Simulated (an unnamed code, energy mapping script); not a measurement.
**MnSe: exchange couplings from total energies**

How strongly do the moments of MnSe couple under PBE+U with a computed U? The plan is to run several orders and fit a Heisenberg model.

Method: PBE with U on Mn d by linear response, ortho-atomic projectors; plane waves, U on orthogonalised atomic orbitals unless named otherwise, collinear spin, no spin–orbit coupling, in the unnamed code.

**What experiment says.**

“Structural and Magnetic Phase Transitions in MnTe-MnSe solid solutions” (2014, arxiv:1410.6562) quotes from earlier work for MnSe, NaCl-type cubic (powder): ordering temperature (Neel temperature of cubic phase) about 130 K [literature value; sample partly (30%) converted to NiAs phase below about 270 K, stacking …].

The database entry behind the starting cell differs from later determinations by our own check (about 0.4 % short), so it need not match the best structure at ambient conditions.

## (1) The starting structure

The structure is cubic, space group Fm-3m (No. 225). The conventional cell has a = 5.440 Å, b = 5.440 Å, c = 5.440 Å, α = 90.00°, β = 90.00°, γ = 90.00°. Mn has 6 Se at 2.72 Å nearest. Nearest to Se lie 6 Mn at 2.72 Å. Farther neighbours and most contacts between anions are not listed.

With a computed U no number in the result is fitted to experiment, though U carries the errors of its own one-shot run.

## (2) U by linear response

A small shift of the shell's potential moves charge, once with all else frozen (χ₀) and once with the crystal screening it (χ); U is the difference of their inverses, taken as matrices. The response is summed over a mesh of wavevectors, so that a shifted site feels less of its own images.

Input file input.yaml:

```yaml
crystal:
  lattice:
    - [0.0, -2.72, -2.72]
    - [-2.72, 0.0, -2.72]
    - [2.72, 2.72, -5.44]
  atoms:
    - { symbol: Mn, position: [0.5, 0.5, 0.5], spin: 4.5 }
    - { symbol: Mn, position: [0.0, 0.0, 0.0], spin: -4.5 }
    - { symbol: Se, position: [0.75, 0.75, 0.75] }
    - { symbol: Se, position: [0.25, 0.25, 0.25] }
magnetization:
  spin_polarized: true
kpoints:
  mp_grid: { grid: [8, 8, 8] }
hamiltonian:
  xc: pbe
  hubbard:
    sites: [{ species: Mn, l: d, u_eff: linear-response }]
    projectors: ortho-atomic
    lr: { qmesh: [2, 2, 2], qmesh_shift: [0.5, 0.5, 0.5] }
scf:
  occupations: { method: fermi_dirac, width: 0.05 }
output:
  eigenvalues: true
```

Run with:

```sh
> dft run input.yaml --threads 4 --pin off --max-ram 8192MiB --backend cpu --events-out ev --progress --plain --runs-dir out
```

Numbers of over 12 decimals in the logs are rounded to 6 here.

The program printed:

```text
Engine: dft, aarch64-unknown-linux-gnu
Pseudopotentials: kind: paw
Pseudopotential: Mn, paw, valence charge 15, recommended cutoff 420 eV (normal), Mn.paw
Pseudopotential: Se, paw, valence charge 16, recommended cutoff 420 eV (normal), Se.paw
Functional definition: PBE
  parameter kappa = 0.804
  parameter beta = 0.066725
  exchange = pbe_x(kappa = kappa, mu = beta*pi^2/3)
  correlation = pbe_c(beta = beta)
davidson cushion auto → off  (block headroom 12 ≥ Hubbard manifold empty extent 5; pin scf.eigensolver.cushion to override)
LR-U cycle 1: input U_eff = [0.000, 0.000] eV
Crystal: 4 atoms, lattice volume = 80.495 Å³
Basis set: ecut = 420 eV, 1527 PW (Γ)
Bands: 43, of which v1, the nominal top of the filled ones, is band 31 counted from 1 (30 counted from 0)
Symmetry: 12 space group operations
Space group: R-3m (ITA 166), of the structure as read, at distance tolerance 4.3e-5 Å
Magnetic group: BNS 166.102 (UNI 1332), of the structure as read, at distance tolerance 4.3e-5 Å
k-points: 65 of 512
Non-local potential: Mn, projectors of the file, l = 0: 3, l = 1: 2, l = 2: 3, l = 3: 1
Non-local potential: Se, projectors of the file, l = 0: 2, l = 1: 2, l = 2: 3, l = 3: 1
PAW form: soft (Blöchl's): semilocal exchange-correlation on the pseudo side does not see the compensation charge
PAW one-centre angular grid: Mn, 590 points (default); XC on 64 Gauss nodes
PAW one-centre angular grid: Se, 590 points (default); XC on 64 Gauss nodes
Initial density: superposition of atomic densities (chi_scale 0.1, normalization cell, long waves kept (reshape's long-wave potential 0.00 eV rms))
Starting moments: Σ|m| = 9 μB on 2 of 4 sites
Starting magnetic order: antiferromagnet; a translation exchanges its spin sublattices: spin-degenerate at every k-point
Initial wavefunctions: pseudopotential atomic-orbital guess
Functional: x = pbe(κ = 0.804, μ = 0.219515), c = pbe(β = 0.066725)
the translation (0.5, 0.5, 0.5) carries every atom to within crystal.symmetry.tolerance of an atom of its element with the starting moment reversed, but both spin channels are solved: the dense FFT box has an odd point count along it
SCF iter   1: F=—  HF=-18746.140781 eV  |F-HF|=—  |Δ(HF+E_count)|=         —  Δρ=2.10e-1 (↑2.10e-1 ↓2.10e-1)  dr2=1.17e2  dr2_m=9.28e0  M=-0.000 μB ∫|m|=4.555 μB  β_m=0.30  ethr=1.00e-1  ⟨swp⟩=7.0  Hψ=15735  notcnv=0
preconditioner: auto → Kerker (q_TF=auto, 2.612 Å⁻¹)  [metal: Δε(μ)=0.006 eV  Ē_g=9.070 eV  σ=0.050 eV  W_gap=0.03  n_scr=28 (ndim 8)  ℏωp=21.1 eV  f_vac=0.000  D(μ)=8.57/eV (n_scr^D=110)]
spin=Collinear: Kerker preconditioning applied to the charge; magnetization (m = ρ↑ − ρ↓) channel mixes plain (no charge-response kernel on spin).
iter 2 solved again at ethr=3.68e-3 eV; its pass at ethr=1.00e-1 eV (dr2=2.28e0 eV) is discarded
SCF iter   2: F=—  HF=-18737.556219 eV  |F-HF|=—  |Δ(HF+E_count)|=    8.58e0  Δρ=4.64e-2 (↑4.64e-2 ↓4.64e-2)  dr2=2.27e0  dr2_m=4.88e-1  M=-0.000 μB ∫|m|=8.593 μB  β_m=1.00  ethr=3.68e-3  ⟨swp⟩=3.5  Hψ=24535  notcnv=0  defer=10
preconditioner: auto → Resta (q_TF=auto, 2.612 Å⁻¹)  ε∞=7.0  [insulator: Δε(μ)=0.258 eV  Ē_g=8.648 eV  σ=0.050 eV  W_gap=0.80  n_scr=28 (ndim 8)  ℏωp=21.1 eV  f_vac=0.000  D(μ)=0.06/eV (n_scr^D=0)  ε∞_Penn≈7.0]
spin=Collinear: Resta preconditioning applied to the charge; magnetization (m = ρ↑ − ρ↓) channel mixes plain (no charge-response kernel on spin).
SCF iter   3: F=—  HF=-18737.113746 eV  |F-HF|=—  |Δ(HF+E_count)|=   4.42e-1  Δρ=2.09e-2 (↑2.09e-2 ↓2.09e-2)  dr2=5.30e-1  dr2_m=4.27e-2  M=-0.000 μB ∫|m|=8.799 μB  β_m=1.00  ethr=3.67e-3  ⟨swp⟩=3.4  Hψ=14062  notcnv=0  defer=15
SCF iter   4: F=—  HF=-18737.152424 eV  |F-HF|=—  |Δ(HF+E_count)|=   3.87e-2  Δρ=1.14e-2 (↑1.14e-2 ↓1.14e-2)  dr2=2.73e-1  dr2_m=2.23e-2  M=0.000 μB ∫|m|=8.770 μB  β_m=0.30  ethr=8.55e-4  ⟨swp⟩=4.2  Hψ=15998  notcnv=0  defer=12
Mixer restart at iter 4: flushing history
[...]
NSCF: frozen V_eff on 576 k-points
the translation (0.5, 0.5, 0.5) carries every atom to within crystal.symmetry.tolerance of an atom of its element with the starting moment reversed, but both spin channels are solved: the SCF whose density it solves on was not solved under it
DFPT response loops at q = (0.25, 0.25, 0.25) (fractional): mixed as the last ones told, above
NSCF: frozen V_eff on 576 k-points
the translation (0.5, 0.5, 0.5) carries every atom to within crystal.symmetry.tolerance of an atom of its element with the starting moment reversed, but both spin channels are solved: the SCF whose density it solves on was not solved under it
DFPT response loops at q = (0.25, 0.25, -0.25) (fractional): mixed as the last ones told, above
LR-U cycle 1: largest |computed − input| of the U and V asked for = 4.2482 eV
LR-U result after 1 cycle(s), on the 2×2×2 q mesh at shift [0.5, 0.5, 0.5]:
  orbit [0]: n₀ = 5.4897, χ₀ = -0.2700 eV⁻¹, χ = -0.1257 eV⁻¹, U = 4.248 eV, projected Ū = 4.248 eV over the magnetic orbit of site 0 (written back: yes)
  orbit [1]: n₀ = 5.4897, χ₀ = -0.2700 eV⁻¹, χ = -0.1257 eV⁻¹, U = 4.248 eV, projected Ū = 4.248 eV over the magnetic orbit of site 0 (written back: yes)
  q = [0.2500, 0.2500, 0.2500], weight 0.2500: sites [0] shifted on 288 pairs of k-points with 43 bands, 9 passes, the loops' stops and last bands leave some 5.3e-5 eV⁻¹ in χ
  q = [0.2500, 0.2500, -0.2500], weight 0.2500: sites [0] shifted on 288 pairs of k-points with 43 bands, 9 passes, the loops' stops and last bands leave some 4.6e-5 eV⁻¹ in χ
  q = [0.2500, -0.2500, 0.2500], weight 0.5000: sites [0] shifted on 512 pairs of k-points with 43 bands, 7 passes, the loops' stops and last bands leave some 5.9e-5 eV⁻¹ in χ
the translation (0.5, 0.5, 0.5) carries every atom to within crystal.symmetry.tolerance of an atom of its element with the starting moment reversed, but both spin channels are solved: the dense FFT box has an odd point count along it
[...]
spin=Collinear: Kerker preconditioning applied to the charge; magnetization (m = ρ↑ − ρ↓) channel mixes plain (no charge-response kernel on spin).
[...]
spin=Collinear: Resta preconditioning applied to the charge; magnetization (m = ρ↑ − ρ↓) channel mixes plain (no charge-response kernel on spin).
[...]
spin-set hold released at iteration 4 (site moments contracting): the magnetisation degrees of freedom join the quasi-Newton model from the next iteration; the mixer history was flushed
[...]
SCF 2 converged in 11 iterations: F = -18735.619020 eV  dr2 = 3.37e-8
SCF converged after 11 iterations
Magnetization: -0.0000 μB (31.0000 up, 31.0000 down)
Absolute magnetization: 9.5012 μB (∫|ρ↑−ρ↓|, with the PAW one-centre terms)
Spin contamination: 4.9381 ħ² per cell (⟨S²⟩ above its minimum at these occupations)
Per-site moments (μB) at R_I (Å): [(4.480671, 1.122000), (-4.480673, 1.122), (1.8204934924731508e-7, 1.122000), (1.820493497413601e-7, 1.122)]
Free energy (F): -18735.619020 eV
Harris-Foulkes:  -18735.619020 eV  (|F-HF|=3.72e-8)
Internal energy: -18735.619020 eV  (E = F + TS)
E sigma→0 (E₀):  -18735.619020 eV
Entropy (-TS):   -0.000000 eV (-0.000 meV/atom)
Fermi energy:    11.282176 eV
--- Per-component energies (eV) ---
  E_band       = -1314.979586
  E_kinetic    = 834.520449
  E_local      = -8808.961815  (includes V_loc(G=0)·N_el)
  E_nonlocal   = -685.831889
  E_hartree    = 4012.442970
  E_xc         = -430.688578
  E_vxc        = -480.480422  (∫ρ·V_xc dr)
  E_hubbard    = 1.321864  (on-site DFT+U / exact-exchange correction)
  E_vhub       = -19.883389  (the Hubbard potential's part of the band-sum identity)
  E_paw        = -6436.388634  (= ΣΔE_a)
  E_vpaw       = -179.224107  (= ΣTr[D̂ρ^β])
  E_aug_tail   = -0.001200  (compensation charges beyond the density's cutoff)
  E_ewald      = -7222.032187
  E_smearing   = -0.000000  (= −TS)
  E_closure    = -0.000000  (closes the sum)
  Σ components = -18735.619020   (vs F -18735.619020, Δ=0.00e0)
--- Band table (eV; the first three rows and the last of 130) ---
  k-point 0 ↑: bands = [... 27 lower, 9.6562, 9.9676, 9.9676, 9.9697, 12.7248, 13.5571, 13.5571, 13.6300, ... 8 higher]
  k-point 1 ↑: bands = [... 27 lower, 9.5184, 9.5909, 10.1172, 10.1172, 13.0885, 13.5281, 13.5437, 13.5437, ... 8 higher]
  k-point 2 ↑: bands = [... 27 lower, 9.3323, 9.3323, 10.3332, 10.3332, 13.3488, 13.5045, 13.5045, 13.8570, ... 8 higher]
  k-point 64 ↓: bands = [... 27 lower, 7.1062, 7.9268, 9.2038, 9.2888, 12.8295, 13.6547, 13.7347, 14.0385, ... 8 higher]
Occupation matrices written to <dir>
```

Run time: 8.5 min. Hardware: 4 threads of Arm Neoverse V1, shared host; peak memory 4.8 GiB.

Site by site:

| site | electrons | χ₀ (1/eV) | χ (1/eV) | U (eV) |
| --- | --- | --- | --- | --- |
| Mn1 | 5.490 | -0.2700 | -0.1257 | 4.25 |
| Mn2 | 5.490 | -0.2700 | -0.1257 | 4.25 |

For Mn1 the on-site elements alone give 1/χ₀ − 1/χ = 4.25 eV, the inverses of the full matrices 4.25 eV, and the program reports 4.25 eV. The state, moments and gap printed next belong to the closing SCF at this U.

The mean over each element's sites is typed into the runs below, where the first set of runs used U = 4 eV on Mn d, ortho-atomic projectors.

## (3) A run to fix the orbital filling

A corrected shell can settle in several orbital fillings. One parallel run, with an occupation width a fifth wider than the orders use, therefore is to supply the occupation matrices. All orders start from them.

input.yaml, the sections that differ from step 2:

```yaml
crystal:
  lattice:
    - [0.0, 2.72, 2.72]
    - [2.72, 0.0, 2.72]
    - [2.72, 2.72, 0.0]
  atoms:
    - { symbol: Mn, position: [0.0, 0.0, 0.0], spin: 4.5 }
    - { symbol: Se, position: [0.5, 0.5, 0.5] }
hamiltonian:
  xc: pbe
  hubbard:
    sites: [{ species: Mn, l: d, u_eff: 4.25 }]
    projectors: ortho-atomic
scf:
  occupations: { method: fermi_dirac, width: 0.06 }
# magnetization, kpoints, output: as in step 2
```

The program printed:

```text
[...]
Crystal: 2 atoms, lattice volume = 40.247 Å³
Basis set: ecut = 420 eV, 749 PW (Γ)
Bands: 22, of which v1, the nominal top of the filled ones, is band 16 counted from 1 (15 counted from 0)
Symmetry: 48 space group operations
[...]
k-points: 29 of 512
[...]
Starting moments: Σ|m| = 4.5 μB on 1 of 2 sites
[...]
SCF iter   1: F=—  HF=-9369.171061 eV  |F-HF|=—  |Δ(HF+E_count)|=         —  Δρ=9.69e-2 (↑7.71e-2 ↓9.69e-2)  dr2=1.28e1  dr2_m=6.74e-2  M=4.248 μB ∫|m|=4.252 μB  β_m=0.30  ethr=3.10e-3  ⟨swp⟩=5.2  Hψ=5175  notcnv=0
[...]
SCF iter  12: F=-9367.768606 eV  HF=-9367.768606 eV  |F-HF|=6.32e-9  |Δ(HF+E_count)|=   2.56e-8  Δρ=3.31e-6 (↑3.31e-6 ↓1.75e-6)  dr2=9.65e-9  dr2_m=6.21e-10  M=5.000 μB ∫|m|=5.003 μB  ethr=2.63e-10  ⟨swp⟩=3.8  Hψ=3915  notcnv=0
SCF 1 converged in 12 iterations: F = -9367.768606 eV  dr2 = 9.65e-9
[...]
SCF converged after 12 iterations
Magnetization: 5.0000 μB (18.0000 up, 13.0000 down)
Absolute magnetization: 5.0001 μB (∫|ρ↑−ρ↓|, with the PAW one-centre terms)
[...]
Per-site moments (μB) at R_I (Å): [(4.572533, 1.122), (0.076960, 1.122)]
Free energy (F): -9367.768606 eV
[...]
Internal energy: -9367.767660 eV  (E = F + TS)
E sigma→0 (E₀):  -9367.768133 eV
Entropy (-TS):   -0.000946 eV (-0.473 meV/atom)
Fermi energy:    11.253075 eV
[...]
--- Band table (eV; the first three rows and the last of 58) ---
  k-point 0 ↑: bands = [... 12 lower, 5.0723, 5.1694, 5.1694, 9.9173, 9.9173, 9.9173, 12.2116, 19.4011, ... 2 higher]
  k-point 1 ↑: bands = [... 12 lower, 5.0348, 5.1455, 5.1455, 8.7380, 10.0826, 10.0826, 13.3629, 18.2097, ... 2 higher]
  k-point 2 ↑: bands = [... 12 lower, 4.8011, 5.2578, 5.2578, 7.2933, 10.4790, 10.4790, 14.2681, 17.7104, ... 2 higher]
  k-point 28 ↓: bands = [... 12 lower, 7.4936, 13.1554, 13.7228, 13.7228, 13.7493, 14.2209, 16.8247, 18.1806, ... 2 higher]
Occupation matrices written to <dir>
```

The job ended after 1.5 s (4 threads; peak memory 0.34 GiB).

This step gave:

* final state: ferromagnetic
* electrons in the corrected shells: 5.263 e
* largest moment: 4.573 μB

## (4) Order 1: parallel, cell A of 4 atoms

Each cell gets its own parallel run on the same mesh, so that most of the mesh error cancels in the differences.

Input file input.yaml:

```yaml
crystal:
  lattice:
    - [0.0, -2.72, -2.72]
    - [-2.72, 0.0, -2.72]
    - [2.72, 2.72, -5.44]
  atoms:
    - { symbol: Mn, position: [0.5, 0.5, 0.5], spin: 4.5 }
    - { symbol: Mn, position: [0.0, 0.0, 0.0], spin: 4.5 }
    - { symbol: Se, position: [0.75, 0.75, 0.75] }
    - { symbol: Se, position: [0.25, 0.25, 0.25] }
magnetization:
  spin_polarized: true
kpoints:
  mp_grid: { grid: [8, 8, 8] }
hamiltonian:
  xc: pbe
  hubbard:
    sites:
      - { species: Mn, l: d, u_eff: 4.25 }
      - { site: 0, l: d, u_eff: 4.25, starting_ns: [{ spin: up, occupation_matrix: mn1_major }, { spin: down, occupation_matrix: mn1_minor }] }
      - { site: 1, l: d, u_eff: 4.25, starting_ns: [{ spin: up, occupation_matrix: mn1_major }, { spin: down, occupation_matrix: mn1_minor }] }
    projectors: ortho-atomic
    occupation_matrices:
      mn1_major:
        matrix:
          - [0.993, 0.0, 0.0, 0.0, 0.0]
          - [0.0, 0.998, 0.0, 0.0, 0.0]
          - [0.0, 0.0, 0.998, 0.0, 0.0]
          - [0.0, 0.0, 0.0, 0.993, 0.0]
          - [0.0, 0.0, 0.0, 0.0, 0.998]
      mn1_minor:
        matrix:
          - [0.107, 0.0, 0.0, 0.0, 0.0]
          - [0.0, 0.023, 0.0, 0.0, 0.0]
          - [0.0, 0.0, 0.023, 0.0, 0.0]
          - [0.0, 0.0, 0.0, 0.107, 0.0]
          - [0.0, 0.0, 0.0, 0.0, 0.023]
scf:
  occupations: { method: fermi_dirac, width: 0.05 }
output:
  eigenvalues: true
```

The program printed:

```text
[...]
Crystal: 4 atoms, lattice volume = 80.495 Å³
Basis set: ecut = 420 eV, 1527 PW (Γ)
Bands: 43, of which v1, the nominal top of the filled ones, is band 31 counted from 1 (30 counted from 0)
Symmetry: 24 space group operations
[...]
k-points: 65 of 512
[...]
Starting moments: Σ|m| = 9 μB on 2 of 4 sites
[...]
SCF iter   1: F=—  HF=-18738.531750 eV  |F-HF|=—  |Δ(HF+E_count)|=         —  Δρ=1.02e-1 (↑7.70e-2 ↓1.02e-1)  dr2=2.70e1  dr2_m=1.93e-1  M=8.497 μB ∫|m|=8.506 μB  β_m=0.30  ethr=3.10e-3  ⟨swp⟩=5.6  Hψ=18877  notcnv=0  defer=11
[...]
SCF iter  11: F=-18735.537830 eV  HF=-18735.537830 eV  |F-HF|=1.01e-8  |Δ(HF+E_count)|=   4.82e-7  Δρ=1.63e-6 (↑1.60e-6 ↓1.63e-6)  dr2=9.42e-9  dr2_m=2.87e-11  M=10.000 μB ∫|m|=10.006 μB  ethr=1.61e-10  ⟨swp⟩=7.5  Hψ=20341  notcnv=0
SCF 1 converged in 11 iterations: F = -18735.537830 eV  dr2 = 9.42e-9
[...]
SCF converged after 11 iterations
Magnetization: 10.0000 μB (36.0000 up, 26.0000 down)
Absolute magnetization: 10.0003 μB (∫|ρ↑−ρ↓|, with the PAW one-centre terms)
[...]
Per-site moments (μB) at R_I (Å): [(4.572221, 1.122000), (4.572221, 1.122), (0.077457, 1.122000), (0.077457, 1.122)]
Free energy (F): -18735.537830 eV
[...]
Internal energy: -18735.537022 eV  (E = F + TS)
E sigma→0 (E₀):  -18735.537426 eV
Entropy (-TS):   -0.000808 eV (-0.202 meV/atom)
Fermi energy:    11.248099 eV
[...]
--- Specified on-site occupations, and those of the state reported ---
  electrons in the specified blocks: 10.5260 specified, 10.5267 found
  site 0 (l=d) ↑: largest change of an orbital's occupation 0.0005; electrons 4.9800 specified, 4.9823 found; spectral distance 0.0010
[...]
site 0 (l=d) ↓: largest change of an orbital's occupation 0.0004; electrons 0.2830 specified, 0.2811 found; spectral distance 0.0009
[...]
--- Band table (eV; the first three rows and the last of 130) ---
  k-point 0 ↑: bands = [... 27 lower, 5.1694, 5.4367, 5.4367, 6.4237, 9.9174, 9.9174, 9.9175, 11.0856, ... 8 higher]
  k-point 1 ↑: bands = [... 27 lower, 5.1488, 5.4227, 5.4227, 6.4583, 9.5164, 9.9606, 9.9606, 11.0351, ... 8 higher]
  k-point 2 ↑: bands = [... 27 lower, 5.1456, 5.3831, 5.3831, 6.5795, 8.7382, 10.0827, 10.0827, 10.8964, ... 8 higher]
  k-point 64 ↓: bands = [... 27 lower, 13.5639, 13.6232, 13.6590, 13.8505, 13.9777, 14.1027, 14.2017, 14.2224, ... 8 higher]
Occupation matrices written to <dir>
```

Wall time 8.7 s (4 threads); peak memory 0.66 GiB.

Spin moment in the sphere by atom:

| atom | spin moment in the sphere (μB) |
| --- | --- |
| Mn1 | 4.57 |
| Mn2 | 4.57 |
| Se3 | 0.08 |
| Se4 | 0.08 |

The run ends ferromagnetic.

[end of part 1 of 3]

[Logs and program files are shortened in this print: banners, set-up blocks, solver, clock and traceback lines can be left out without a mark of their own.]

[Logs are printed without paths, hosts, clocks, repeated set-up lines and the standing remarks that a program may print on its own settings, such as how far it seeks lower states.]

[Hosts, paths, dates, database ids (printed as entryN), source tags and the programs' standing remarks are cut or masked in the printed files.]

[Where a cell is said to come from a database of computed structures, the database is the Materials Project.]
